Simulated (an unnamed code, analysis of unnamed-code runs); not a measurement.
# BP (F-43m): Ca_B, q = 0

How does the lattice of BP (F-43m) respond to Ca_B at charge 0, and which states lie at the filling edge? The model is a cell of 64 host atoms with 1 B taken out and 1 Ca put in.

Main program and level: unnamed code; plane-wave PAW DFT, LDA; relaxation and single points of a defect supercell.

## (1) Set-up

The cell holds 64 atoms: 31 B, 32 P and 1 Ca. Cell: a = 8.981 Å, b = 8.981 Å, c = 8.981 Å, α = 90.0°, β = 90.0°, γ = 90.0°. It derives from BP (space group F-43m). Nearest the centre at fractional (0.500, 0.500, 0.500): Ca57 at 0.00 Å, P8 at 1.94 Å, P53 at 1.94 Å, P31 at 1.94 Å, P46 at 1.94 Å, B27 at 3.18 Å, B19 at 3.18 Å, B12 at 3.18 Å.

Known beforehand: the electronic dielectric constant, 9.30, and the static one, 9.45, computed on the host (DFPT, PBEsol, on the LDA cell), and a cell off the functional's own equilibrium shifts the ionic part.

The cell's shortest repeat is 9.0 Å.

The total moment is held at 1 μB.

## (2) Relaxing the atoms, LDA

Random displacements of about 0.05 Å break the site symmetry at the start, so that the relaxation can reach a distorted minimum if there is one. Forces are taken at the zone centre alone. The electron count is odd, so at least one spin is unpaired; this run locks the moment at 1 μB.

Input file q0_M1.relax_smeared/input.yaml:

```yaml
crystal:
  lattice:
    - [8.98063008, 0.0, 0.0]
    - [0.0, 0.0, -8.98063008]
    - [0.0, 8.98063008, 0.0]
  atoms:
    - { symbol: B, position: [0.0, 0.0, 0.0] }
    - { symbol: B, position: [0.0, 0.25, 0.25] }
    - { symbol: B, position: [0.25, 0.0, 0.25] }
    - { symbol: B, position: [0.25, 0.25, 0.0] }
    - { symbol: P, position: [0.125, 0.125, 0.375] }
    - { symbol: P, position: [0.125, 0.375, 0.125] }
    - { symbol: P, position: [0.375, 0.125, 0.125] }
    - { symbol: P, position: [0.375, 0.375, 0.375] }
    - { symbol: B, position: [0.0, 0.0, 0.5] }
    - { symbol: B, position: [0.0, 0.25, 0.75] }
    - { symbol: B, position: [0.25, 0.0, 0.75] }
    - { symbol: B, position: [0.25, 0.25, 0.5] }
    - { symbol: P, position: [0.125, 0.125, 0.875] }
    - { symbol: P, position: [0.125, 0.375, 0.625] }
    - { symbol: P, position: [0.375, 0.125, 0.625] }
    - { symbol: P, position: [0.375, 0.375, 0.875] }
    - { symbol: B, position: [0.0, 0.5, 0.0] }
    - { symbol: B, position: [0.0, 0.75, 0.25] }
    - { symbol: B, position: [0.25, 0.5, 0.25] }
    - { symbol: B, position: [0.25, 0.75, 0.0] }
    - { symbol: P, position: [0.125, 0.625, 0.375] }
    - { symbol: P, position: [0.125, 0.875, 0.125] }
    - { symbol: P, position: [0.375, 0.625, 0.125] }
    - { symbol: P, position: [0.375, 0.875, 0.375] }
    - { symbol: B, position: [0.0, 0.5, 0.5] }
    - { symbol: B, position: [0.0, 0.75, 0.75] }
    - { symbol: B, position: [0.25, 0.5, 0.75] }
    - { symbol: B, position: [0.25, 0.75, 0.5] }
    - { symbol: P, position: [0.125, 0.625, 0.875] }
    - { symbol: P, position: [0.125, 0.875, 0.625] }
    - { symbol: P, position: [0.375, 0.625, 0.625] }
    - { symbol: P, position: [0.375, 0.875, 0.875] }
    - { symbol: B, position: [0.5, 0.0, 0.0] }
    - { symbol: B, position: [0.5, 0.25, 0.25] }
    - { symbol: B, position: [0.75, 0.0, 0.25] }
    - { symbol: B, position: [0.75, 0.25, 0.0] }
    - { symbol: P, position: [0.625, 0.125, 0.375] }
    - { symbol: P, position: [0.625, 0.375, 0.125] }
    - { symbol: P, position: [0.875, 0.125, 0.125] }
    - { symbol: P, position: [0.875, 0.375, 0.375] }
    - { symbol: B, position: [0.5, 0.0, 0.5] }
    - { symbol: B, position: [0.5, 0.25, 0.75] }
    - { symbol: B, position: [0.75, 0.0, 0.75] }
    - { symbol: B, position: [0.75, 0.25, 0.5] }
    - { symbol: P, position: [0.625, 0.125, 0.875] }
    - { symbol: P, position: [0.625, 0.375, 0.625] }
    - { symbol: P, position: [0.875, 0.125, 0.625] }
    - { symbol: P, position: [0.875, 0.375, 0.875] }
    - { symbol: B, position: [0.5, 0.5, 0.0] }
    - { symbol: B, position: [0.5, 0.75, 0.25] }
    - { symbol: B, position: [0.75, 0.5, 0.25] }
    - { symbol: B, position: [0.75, 0.75, 0.0] }
    - { symbol: P, position: [0.625, 0.625, 0.375] }
    - { symbol: P, position: [0.625, 0.875, 0.125] }
    - { symbol: P, position: [0.875, 0.625, 0.125] }
    - { symbol: P, position: [0.875, 0.875, 0.375] }
    - { symbol: Ca, position: [0.5, 0.5, 0.5] }
    - { symbol: B, position: [0.5, 0.75, 0.75] }
    - { symbol: B, position: [0.75, 0.5, 0.75] }
    - { symbol: B, position: [0.75, 0.75, 0.5] }
    - { symbol: P, position: [0.625, 0.625, 0.875] }
    - { symbol: P, position: [0.625, 0.875, 0.625] }
    - { symbol: P, position: [0.875, 0.625, 0.625] }
    - { symbol: P, position: [0.875, 0.875, 0.875] }
  host:
    repeats: [2, 2, 2]
    atoms:
      - { symbol: B, position: [0.0, 0.0, 0.0] }
      - { symbol: B, position: [0.0, 0.5, 0.5] }
      # ... 6 more atoms of the perfect host
basis:
  ecutwfc: 420
  xc_grid: 2
hamiltonian:
  xc: lda
kpoints:
  mp_grid: { grid: [1, 1, 1] }
magnetization:
  spin_polarized: true
  initial_magnetization: 1
  spin_locking: { lock_magnetization: hard }
scf:
  occupations: { method: fermi_dirac, width: 0.01 }
  max_iter: 80
output:
  forces: true
  charged_corrections:
    epsilon: 9.3
    static_epsilon: 9.45
    defect_position: [0.5, 0.5, 0.5]
relax:
  f_tol: 0.01
  max_steps: 80
  random_displacement: { amplitude: 0.05, seed: 18 }
checkpoint:
  write: "../q0_M1.relax_smeared.run"
  compress: false
  write_wavefunctions: true
  write_every: 100000
```

Started as:

```bash
$ dft run input.yaml --threads 4 --pin off --max-ram 7536MiB --backend cpu --events-out ev --progress --plain --runs-dir out
```

Numbers of over 12 decimals in the logs are rounded to 6 here.

The program printed:

```text
[... repeated set-up lines and file paths are left out, and long positions are rounded to six places ...]
Engine: dft, aarch64-unknown-linux-gnu
Pseudopotentials: kind: paw
Pseudopotential: B, paw, valence charge 3, recommended cutoff 420 eV (normal), B.paw
Pseudopotential: P, paw, valence charge 5, recommended cutoff 420 eV (normal), P.paw
Pseudopotential: Ca, paw, valence charge 10, recommended cutoff 420 eV (normal), Ca.paw
Functional definition: SPW92
  exchange = slater_x
  correlation = pw_c
Crystal: 64 atoms, lattice volume = 724.303 Å³
Basis set: ecut = 420 eV, 14147 PW (Γ), exchange–correlation on 128×128×128 points (8 copies of the dense FFT grid, shifted against one another)
Bands: 196, of which v1, the nominal top of the filled ones, is band 132 counted from 1 (131 counted from 0)
Symmetry: 1 space group operations
k-points: 1
Non-local potential: B, projectors of the file, l = 0: 2, l = 1: 2, l = 2: 1
Non-local potential: P, projectors of the file, l = 0: 2, l = 1: 2, l = 2: 2
Non-local potential: Ca, projectors of the file, l = 0: 3, l = 1: 2, l = 2: 2
PAW form: soft (Blöchl's): semilocal exchange-correlation on the pseudo side does not see the compensation charge
PAW frozen core: B, regenerated for the run's functional, and the local potential with it (the file was generated under x = pbe(κ = 0.804, μ = 0.219515), c = pbe(β = 0.066725))
PAW frozen core: P, regenerated for the run's functional, and the local potential with it (the file was generated under x = pbe(κ = 0.804, μ = 0.219515), c = pbe(β = 0.066725))
PAW frozen core: Ca, regenerated for the run's functional, and the local potential with it (the file was generated under x = pbe(κ = 0.804, μ = 0.219515), c = pbe(β = 0.066725))
PAW one-centre angular grid: B, 110 points (default); XC on 64 Gauss nodes
PAW one-centre angular grid: P, 110 points (default); XC on 64 Gauss nodes
PAW one-centre angular grid: Ca, 110 points (default); XC on 64 Gauss nodes
Initial density: superposition of atomic densities (chi_scale 0.1, normalization cell, long waves kept (reshape's long-wave potential 0.20 eV rms))
Starting moments: Σ|m| = 1 μB on 64 of 64 sites
Initial wavefunctions: pseudopotential atomic-orbital guess
Functional: x = slater, c = lda
SCF iter   1: F=—  HF=-29700.243777 eV  |F-HF|=—  |Δ(HF+E_count)|=         —  Δρ=6.00e-2 (↑6.00e-2 ↓5.93e-2)  dr2=2.86e2  dr2_m=3.83e-3  M=1.000 μB ∫|m|=1.001 μB  β_m=0.30  ethr=3.10e-3  ⟨swp⟩=9.0  Hψ=2412  notcnv=0  defer=42
preconditioner: auto → Kerker (q_TF=auto, 2.304 Å⁻¹)  [metal: Δε(μ)=0.000 eV  Ē_g=10.809 eV  σ=0.010 eV  W_gap=0.01  n_scr=146 (ndim 8)  ℏωp=22.0 eV  f_vac=0.000  D(μ)=50.13/eV (n_scr^D=514)]
spin=Collinear: Kerker preconditioning applied to the charge; magnetization (m = ρ↑ − ρ↓) channel mixes plain (no charge-response kernel on spin).
SCF iter   2: F=—  HF=-29669.508103 eV  |F-HF|=—  |Δ(HF+E_count)|=    3.07e1  Δρ=3.58e-2 (↑3.58e-2 ↓3.52e-2)  dr2=6.02e1  dr2_m=6.27e-3  M=1.000 μB ∫|m|=1.004 μB  β_m=0.41  ethr=3.10e-3  ⟨swp⟩=4.0  Hψ=775  notcnv=0  defer=110
SCF iter   3: F=—  HF=-29656.416123 eV  |F-HF|=—  |Δ(HF+E_count)|=    1.31e1  Δρ=1.69e-2 (↑1.69e-2 ↓1.66e-2)  dr2=2.04e1  dr2_m=9.82e-4  M=1.000 μB ∫|m|=1.012 μB  β_m=0.48  ethr=3.10e-3  ⟨swp⟩=3.0  Hψ=754  notcnv=0  defer=108
SCF iter   4: F=—  HF=-29652.067494 eV  |F-HF|=—  |Δ(HF+E_count)|=    4.35e0  Δρ=5.33e-3 (↑5.33e-3 ↓5.32e-3)  dr2=2.04e0  dr2_m=5.75e-3  M=1.000 μB ∫|m|=1.027 μB  β_m=0.63  ethr=3.10e-3  ⟨swp⟩=4.0  Hψ=533  notcnv=0  defer=108
SCF iter   5: F=—  HF=-29651.722053 eV  |F-HF|=—  |Δ(HF+E_count)|=   3.45e-1  Δρ=3.05e-3 (↑1.63e-3 ↓3.05e-3)  dr2=1.17e-1  dr2_m=1.00e-2  M=1.000 μB ∫|m|=1.049 μB  β_m=0.82  ethr=7.75e-4  ⟨swp⟩=2.0  Hψ=482  notcnv=0  defer=112
SCF iter   6: F=—  HF=-29651.724028 eV  |F-HF|=—  |Δ(HF+E_count)|=   1.98e-3  Δρ=1.70e-3 (↑6.30e-4 ↓1.70e-3)  dr2=7.13e-2  dr2_m=3.02e-3  M=1.000 μB ∫|m|=1.047 μB  β_m=0.67  ethr=4.45e-5  ⟨swp⟩=3.0  Hψ=576  notcnv=0  defer=112
SCF iter   7: F=—  HF=-29651.713377 eV  |F-HF|=—  |Δ(HF+E_count)|=   1.07e-2  Δρ=3.14e-4 (↑2.52e-4 ↓3.14e-4)  dr2=1.57e-3  dr2_m=5.08e-5  M=1.000 μB ∫|m|=1.055 μB  β_m=0.79  ethr=2.71e-5  ⟨swp⟩=2.5  Hψ=560  notcnv=0  defer=112
SCF iter   8: F=—  HF=-29651.713753 eV  |F-HF|=—  |Δ(HF+E_count)|=   3.77e-4  Δρ=8.23e-5 (↑6.99e-5 ↓8.23e-5)  dr2=3.51e-4  dr2_m=2.66e-6  M=1.000 μB ∫|m|=1.058 μB  β_m=0.82  ethr=5.97e-7  ⟨swp⟩=2.0  Hψ=690  notcnv=0  defer=112
SCF iter   9: F=—  HF=-29651.713724 eV  |F-HF|=—  |Δ(HF+E_count)|=   2.97e-5  Δρ=2.66e-5 (↑2.50e-5 ↓2.66e-5)  dr2=3.50e-5  dr2_m=1.58e-7  M=1.000 μB ∫|m|=1.058 μB  β_m=0.80  ethr=1.33e-7  ⟨swp⟩=2.0  Hψ=539  notcnv=0  defer=112
SCF iter  10: F=—  HF=-29651.713719 eV  |F-HF|=—  |Δ(HF+E_count)|=   5.08e-6  Δρ=1.15e-5 (↑5.65e-6 ↓1.15e-5)  dr2=2.71e-6  dr2_m=2.04e-7  M=1.000 μB ∫|m|=1.058 μB  β_m=0.78  ethr=1.33e-8  ⟨swp⟩=3.0  Hψ=552  notcnv=0  defer=112
SCF iter  11: F=—  HF=-29651.713718 eV  |F-HF|=—  |Δ(HF+E_count)|=   2.54e-7  Δρ=2.80e-6 (↑1.46e-6 ↓2.80e-6)  dr2=1.42e-7  dr2_m=1.78e-8  M=1.000 μB ∫|m|=1.058 μB  β_m=0.83  ethr=9.51e-10  ⟨swp⟩=4.0  Hψ=933  notcnv=0
SCF iter  12: F=-29651.713718 eV  HF=-29651.713718 eV  |F-HF|=4.24e-9  |Δ(HF+E_count)|=  5.42e-10  Δρ=7.36e-7 (↑4.17e-7 ↓7.36e-7)  dr2=8.51e-9  dr2_m=1.13e-9  M=1.000 μB ∫|m|=1.058 μB  ethr=5.40e-11  ⟨swp⟩=2.5  Hψ=664  notcnv=0
SCF 1 converged in 12 iterations: F = -29651.713718 eV  dr2 = 8.51e-9
  greatest PAW one-centre occupation: 0.997 electrons in one spin orbital (limit 2), on the Ca atom at site 56 (counted from 0), in its partial waves of l = 0
relax step   1: F+E_penalty+E_count = -29651.71371829 eV  Δ(F+E_penalty+E_count) = +0.000e0 eV  max|allowed force component| = 9.334e0 eV/Å  Δτ_max = 0.0000 Å  (12 SCF iters, dr2 threshold 2.50e-6 eV, accepted)
[... the SCF cycles and remarks between the steps are left out from here to the last step ...]
relax step   2: F+E_penalty+E_count = -29658.84930359 eV  Δ(F+E_penalty+E_count) = -7.136e0 eV  max|allowed force component| = 5.271e0 eV/Å  Δτ_max = 0.1948 Å  (6 SCF iters, dr2 threshold 1.00e-4 eV, accepted)
relax step   3: F+E_penalty+E_count = -29662.45508033 eV  Δ(F+E_penalty+E_count) = -3.606e0 eV  max|allowed force component| = 1.775e0 eV/Å  Δτ_max = 0.1985 Å  (6 SCF iters, dr2 threshold 1.00e-4 eV, accepted)
relax step   4: F+E_penalty+E_count = -29663.47881130 eV  Δ(F+E_penalty+E_count) = -1.024e0 eV  max|allowed force component| = 8.123e-1 eV/Å  Δτ_max = 0.2000 Å  (6 SCF iters, dr2 threshold 1.00e-4 eV, accepted)
relax step   5: F+E_penalty+E_count = -29663.84290100 eV  Δ(F+E_penalty+E_count) = -3.641e-1 eV  max|allowed force component| = 2.789e-1 eV/Å  Δτ_max = 0.1979 Å  (6 SCF iters, dr2 threshold 7.48e-5 eV, accepted)
relax step   6: F+E_penalty+E_count = -29663.98562554 eV  Δ(F+E_penalty+E_count) = -1.427e-1 eV  max|allowed force component| = 2.031e-1 eV/Å  Δτ_max = 0.2000 Å  (6 SCF iters, dr2 threshold 9.17e-6 eV, accepted)
relax step   7: F+E_penalty+E_count = -29664.01059507 eV  Δ(F+E_penalty+E_count) = -2.497e-2 eV  max|allowed force component| = 1.503e-1 eV/Å  Δτ_max = 0.0645 Å  (6 SCF iters, dr2 threshold 4.86e-6 eV, accepted)
relax step   8: F+E_penalty+E_count = -29664.01781637 eV  Δ(F+E_penalty+E_count) = -7.221e-3 eV  max|allowed force component| = 8.208e-2 eV/Å  Δτ_max = 0.0636 Å  (5 SCF iters, dr2 threshold 1.20e-5 eV, accepted)
relax step   9: F+E_penalty+E_count = -29664.02306758 eV  Δ(F+E_penalty+E_count) = -5.251e-3 eV  max|allowed force component| = 7.031e-2 eV/Å  Δτ_max = 0.0656 Å  (6 SCF iters, dr2 threshold 2.01e-6 eV, accepted)
relax step  10: F+E_penalty+E_count = -29664.02646654 eV  Δ(F+E_penalty+E_count) = -3.399e-3 eV  max|allowed force component| = 9.126e-2 eV/Å  Δτ_max = 0.0840 Å  (6 SCF iters, dr2 threshold 1.47e-6 eV, accepted)
relax step  11: F+E_penalty+E_count = -29664.02768157 eV  Δ(F+E_penalty+E_count) = -1.215e-3 eV  max|allowed force component| = 5.335e-2 eV/Å  Δτ_max = 0.1099 Å  (6 SCF iters, dr2 threshold 6.11e-6 eV, accepted)
relax step  12: F+E_penalty+E_count = -29664.03009714 eV  Δ(F+E_penalty+E_count) = -2.416e-3 eV  max|allowed force component| = 2.614e-2 eV/Å  Δτ_max = 0.0382 Å  (6 SCF iters, dr2 threshold 9.72e-7 eV, accepted)
relax step  13: F+E_penalty+E_count = -29664.03025637 eV  Δ(F+E_penalty+E_count) = -1.592e-4 eV  max|allowed force component| = 2.117e-2 eV/Å  Δτ_max = 0.0097 Å  (5 SCF iters, dr2 threshold 1.64e-7 eV, accepted)
relax step  14: F+E_penalty+E_count = -29664.03038838 eV  Δ(F+E_penalty+E_count) = -1.320e-4 eV  max|allowed force component| = 4.612e-3 eV/Å  Δτ_max = 0.0039 Å  (6 SCF iters, dr2 threshold 1.08e-7 eV, accepted)
iter 1 solved again at ethr=1.00e-12 eV; its pass at ethr=3.10e-3 eV (dr2=1.41e-9 eV) is discarded
SCF iter   1: F=—  HF=-29664.030388 eV  |F-HF|=—  |Δ(HF+E_count)|=         —  Δρ=2.00e-7 (↑1.76e-7 ↓2.00e-7)  dr2=1.36e-9  dr2_m=2.97e-11  M=1.000 μB ∫|m|=1.084 μB  β_m=0.30  ethr=1.00e-12  ⟨swp⟩=2.0  Hψ=1351  notcnv=0  defer=112
SCF iter   2: F=-29664.030388 eV  HF=-29664.030388 eV  |F-HF|=2.33e-10  |Δ(HF+E_count)|=  7.64e-11  Δρ=1.45e-7 (↑1.31e-7 ↓1.45e-7)  dr2=6.30e-10  dr2_m=1.41e-11  M=1.000 μB ∫|m|=1.084 μB  ethr=1.00e-12  ⟨swp⟩=1.0  Hψ=400  notcnv=0
SCF 15 converged in 2 iterations: F = -29664.030388 eV  dr2 = 6.30e-10
relax step  15: F+E_penalty+E_count = -29664.03038838 eV  Δ(F+E_penalty+E_count) = -3.492e-10 eV  max|allowed force component| = 4.610e-3 eV/Å  Δτ_max = 0.0000 Å  (2 SCF iters, accepted)
NSCF: frozen V_eff on 1 k-points
the band table was solved once a step of the walk had ended and its energy, with any forces and stress, was formed, with the checks that follow a solve (2025 applications of the Hamiltonian). They found nothing against the state; [...]
SCF converged after 2 iterations
Magnetization: 1.0000 μB (132.0000 up, 131.0000 down)
Absolute magnetization: 1.0897 μB (∫|ρ↑−ρ↓|, with the PAW one-centre terms)
Spin contamination: 0.0010 ħ² per cell (⟨S²⟩ above its minimum at these occupations)
Per-site moments (μB) at R_I (Å): [(0.0061767, 0.803197), (0.00257134, 0.796768), (0.00704123, 0.800150), [... 61 left out ...]
Free energy (F): -29664.030388 eV
Harris-Foulkes:  -29664.030388 eV  (|F-HF|=2.33e-10)
Internal energy: -29664.030365 eV  (E = F + TS)
E sigma→0 (E₀):  -29664.030377 eV
Entropy (-TS):   -0.000023 eV (-0.000 meV/atom)
Fermi energy:    10.232270 (↑ 10.577643, ↓ 10.205709) eV
--- Per-component energies (eV) ---
  E_band       = 700.448879
  E_kinetic    = 4241.158293
  E_local      = -2881.745522  (includes V_loc(G=0)·N_el)
  E_nonlocal   = 1565.734260
  E_hartree    = 799.678339
  E_xc         = -3155.928624
  E_vxc        = -3390.178082  (∫ρ·V_xc dr)
  E_paw        = -20354.791149  (= ΣΔE_a)
  E_vpaw       = -433.876943  (= ΣTr[D̂ρ^β])
  E_aug_tail   = -0.000019  (compensation charges beyond the density's cutoff)
  E_ewald      = -9883.595220
  E_core_change = 5.459276  (= ΣΔE_core)
  E_smearing   = -0.000023  (= −TS)
  E_closure    = 0.000000  (closes the sum)
  Σ components = -29664.030388   (vs F -29664.030388, Δ=0.00e0)
--- Forces (eV/Å), atoms counted from 1 ---
  atom   1  B     -0.00094842    -0.00057015     0.00057156
  atom   2  B     -0.00271140     0.00030447    -0.00006114
  [... 5 atoms left out ...]
  atom   8  P      0.00388808     0.00461020    -0.00261527
  [... 3 atoms left out ...]
  atom  12  B      0.00023384     0.00050011     0.00013371
  [... 6 atoms left out ...]
  atom  19  B      0.00005834     0.00049657     0.00040852
  [... 7 atoms left out ...]
  atom  27  B     -0.00010313    -0.00006181     0.00166354
  [... 3 atoms left out ...]
  atom  31  P     -0.00079418     0.00127791    -0.00202617
  [... 10 atoms left out ...]
  atom  42  B     -0.00216338    -0.00075602     0.00084387
  [... 1 atom left out ...]
  atom  44  B      0.00250839    -0.00023816     0.00449409
  [... 1 atom left out ...]
  atom  46  P     -0.00010991     0.00055512     0.00253077
  [... 6 atoms left out ...]
  atom  53  P     -0.00193830     0.00242367     0.00302706
  [... 3 atoms left out ...]
  atom  57  Ca    -0.00382281    -0.00410924     0.00000630
  [... 7 atoms left out ...]
  max |Σ_I F_I| component: 2.27e-5 eV/Å
--- Band table (eV) ---
  k-point 0 ↑: bands = ["-29.1485", "-10.9142", "-10.7061", "-10.6007", [... 188 left out ...] "16.1663", "16.1858", "16.2356", "16.4100"]
  k-point 0 ↓: bands = ["-29.1223", "-10.8708", "-10.6736", "-10.5889", [... 188 left out ...] "16.1818", "16.1977", "16.2511", "16.4273"]
--- Relaxed structure (15 steps of the walk, 15 accepted, 0 SCFs on fresh bases) ---
  F+E_penalty+E_count = -29664.03038838 eV   max|allowed force component| = 4.610e-3 eV/Å
  atoms:
    - { symbol: B, position: [-0.002911, 0.001013, 0.000790] }
    - { symbol: B, position: [-0.005078, 0.250964, 0.250747] }
    [... 5 atoms left out ...]
    - { symbol: P, position: [0.345973, 0.359721, 0.359476] }
    [... 3 atoms left out ...]
    - { symbol: B, position: [0.239768, 0.245191, 0.501106] }
    [... 6 atoms left out ...]
    - { symbol: B, position: [0.239756, 0.501337, 0.244946] }
    [... 7 atoms left out ...]
    - { symbol: B, position: [0.247822, 0.502286, 0.749123] }
    [... 3 atoms left out ...]
    - { symbol: P, position: [0.374234, 0.627957, 0.627749] }
    [... 10 atoms left out ...]
    - { symbol: B, position: [0.489575, 0.244608, 0.756306] }
    [... 1 atom left out ...]
    - { symbol: B, position: [0.752527, 0.243598, 0.501942] }
    [... 1 atom left out ...]
    - { symbol: P, position: [0.665713, 0.325300, 0.678664] }
    [... 6 atoms left out ...]
    - { symbol: P, position: [0.665937, 0.679066, 0.324854] }
    [... 3 atoms left out ...]
    - { symbol: Ca, position: [0.570062, 0.471890, 0.471434] }
    [... 7 atoms left out ...]
```

Run time: 85 s. Hardware: 4 threads of Arm Neoverse V1, shared host; peak memory 1.1 GiB.

The steps of the relaxation:

```tsv
step	energy less that of the first step (eV)	largest force component (eV/Å)
1	0.0000	9.3341
2	-7.1356	5.2710
3	-10.7414	1.7748
4	-11.7651	0.8123
5	-12.1292	0.2789
6	-12.2719	0.2031
7	-12.2969	0.1503
8	-12.3041	0.0821
9	-12.3093	0.0703
10	-12.3127	0.0913
11	-12.3140	0.0533
12	-12.3164	0.0261
13	-12.3165	0.0212
14	-12.3167	0.0046
15	-12.3167	0.0046
```

The atoms that moved most (Å, from the sites as typed, ahead of the random displacement, the mean shift of all atoms taken out):

```tsv
atom	dx	dy	dz	length
P53	0.375	-0.449	-0.485	0.760
P46	0.373	0.484	0.447	0.757
Ca57	0.637	-0.255	0.253	0.731
P8	-0.253	-0.138	0.138	0.319
B42	-0.086	0.058	0.049	0.115
B50	-0.086	-0.049	-0.058	0.115
B19	-0.084	-0.044	-0.012	0.096
B12	-0.084	0.012	0.044	0.096
```

The largest force component ends at 0.0046 eV/Å, within the tolerance of 0.01 eV/Å. The energy fell by 12.32 eV, counted from the randomly displaced start.

Neighbours of Ca57 at the end:

```tsv
atom	distance (Å)
P46	2.436
P53	2.436
P8	2.465
B51	2.638
B44	2.639
P31	2.651
B34	2.905
P40	2.969
B60	3.025
B59	3.026
```

(Part 1 of 2 ends here.)

[Logs are printed without paths, hosts, clocks, repeated set-up lines and the standing remarks that a program may print on its own settings, such as how far it seeks lower states.]

[Hosts, paths, dates, database ids (printed as entryN), source tags and the programs' standing remarks are cut or masked in the printed files.]

[A defect's name tells the site on which it was built; relaxed atoms can leave that site.]

[For some hosts the program warned that the k-mesh of the response run may be too coarse for force constants and the static dielectric constant; such warnings are not shown here.]
